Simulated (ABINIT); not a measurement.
Two runs on SiO2 (Ama2).

```xyz
12
Lattice="8.2771 0.0000 0.0000 0.0000 4.4043 2.4810 0.0000 -4.4043 2.4810" Properties=species:S:1:pos:R:3 pbc="T T T"
Si    7.7583    1.4465    2.5031
Si    3.6198   -1.4465    2.5031
Si    4.6573    1.4465    2.5031
Si    0.5187   -1.4465    2.5031
O     0.0000    0.0000    2.9942
O     4.4971   -1.9088    1.2337
O     2.0693   -1.3758    2.0713
O     3.7800    1.9088    1.2337
O     6.2078    1.3758    2.0713
O     0.3586    1.9088    1.2337
O     4.1385    0.0000    2.9942
O     7.9185   -1.9088    1.2337
```

The cell and positions are those that the Materials Project relaxed with its own functionals (PBE, PBE+U or r2SCAN), kept fixed.

The first (ABINIT, G0W0 on LDA, norm-conserving files, 1×2×2 mesh, 95 bands, screening to 50.3 eV, Godby-Needs plasmon pole) moved the gap on the mesh from 5.63 eV to 8.88 eV.

Question: What gap does the second give (ABINIT, G0W0 on LDA, norm-conserving files, 1×2×2 mesh, 184 bands, screening to 90.6 eV, Godby-Needs plasmon pole)?

8.60 eV, that is −0.28 eV from the first. More bands and a higher cutoff deepen the correlation part, unequally for the two edges.

The 1×2×2 mesh is coarse for this cell, which bears on the long-range parts of exchange and screening.

Measured cost of this study's runs, whether or not they are used above (ABINIT, LDA, SiO2, 12 atoms, cutoff 36 Ha), on shared hosts:

| run | k-mesh | bands | screening cutoff | frequencies | hardware | wall time |
| --- | --- | --- | --- | --- | --- | --- |
| SCF | 2×4×4 | – | – | – | 8 MPI ranks of Arm Neoverse V2 | 78 s |
| states at fixed density | 1×2×2 | 588 | – | – | 3 MPI ranks × 2 threads of Arm Neoverse V2 | 6.6 min |
| screening | 1×2×2 | 95 | 1.9 Ha | plasmon pole | 8 MPI ranks of Arm Neoverse V2 | 18 s |
| G0W0 self-energy | 1×2×2 | 95 | 1.9 Ha | plasmon pole | 8 MPI ranks of Arm Neoverse V2 | 3.7 s |
| screening | 1×2×2 | 184 | 3.3 Ha | plasmon pole | 8 MPI ranks of Arm Neoverse V2 | 43 s |
| G0W0 self-energy | 1×2×2 | 184 | 3.3 Ha | plasmon pole | 8 MPI ranks of Arm Neoverse V2 | 8.5 s |

Each time is that of one step. Some steps read the files of earlier runs, which need not all be listed here.

[Paths, hosts, dates, memory and timing lines, banners, echoed tables and standing remarks are left out of the program output.]

[Logs are printed without paths, hosts, clocks, repeated set-up lines and the standing remarks that a program may print on its own settings, such as how far it seeks lower states.]

[Runs of the session that timed out or met a known fault of the program may be left out.]

[Hosts, paths, dates, database ids (printed as entryN), source tags and the programs' standing remarks are cut or masked in the printed files.]

[G0W0 gaps are taken among the corrected bands and points alone; a level outside them can change the order at an edge.]

[Where the unnamed code stands beside ABINIT at settings called matched, ABINIT's density can come from a denser mesh and the files from another edition; pairs whose starting gaps differed by over 0.03 eV were left out, so agreement reads better than it is.]
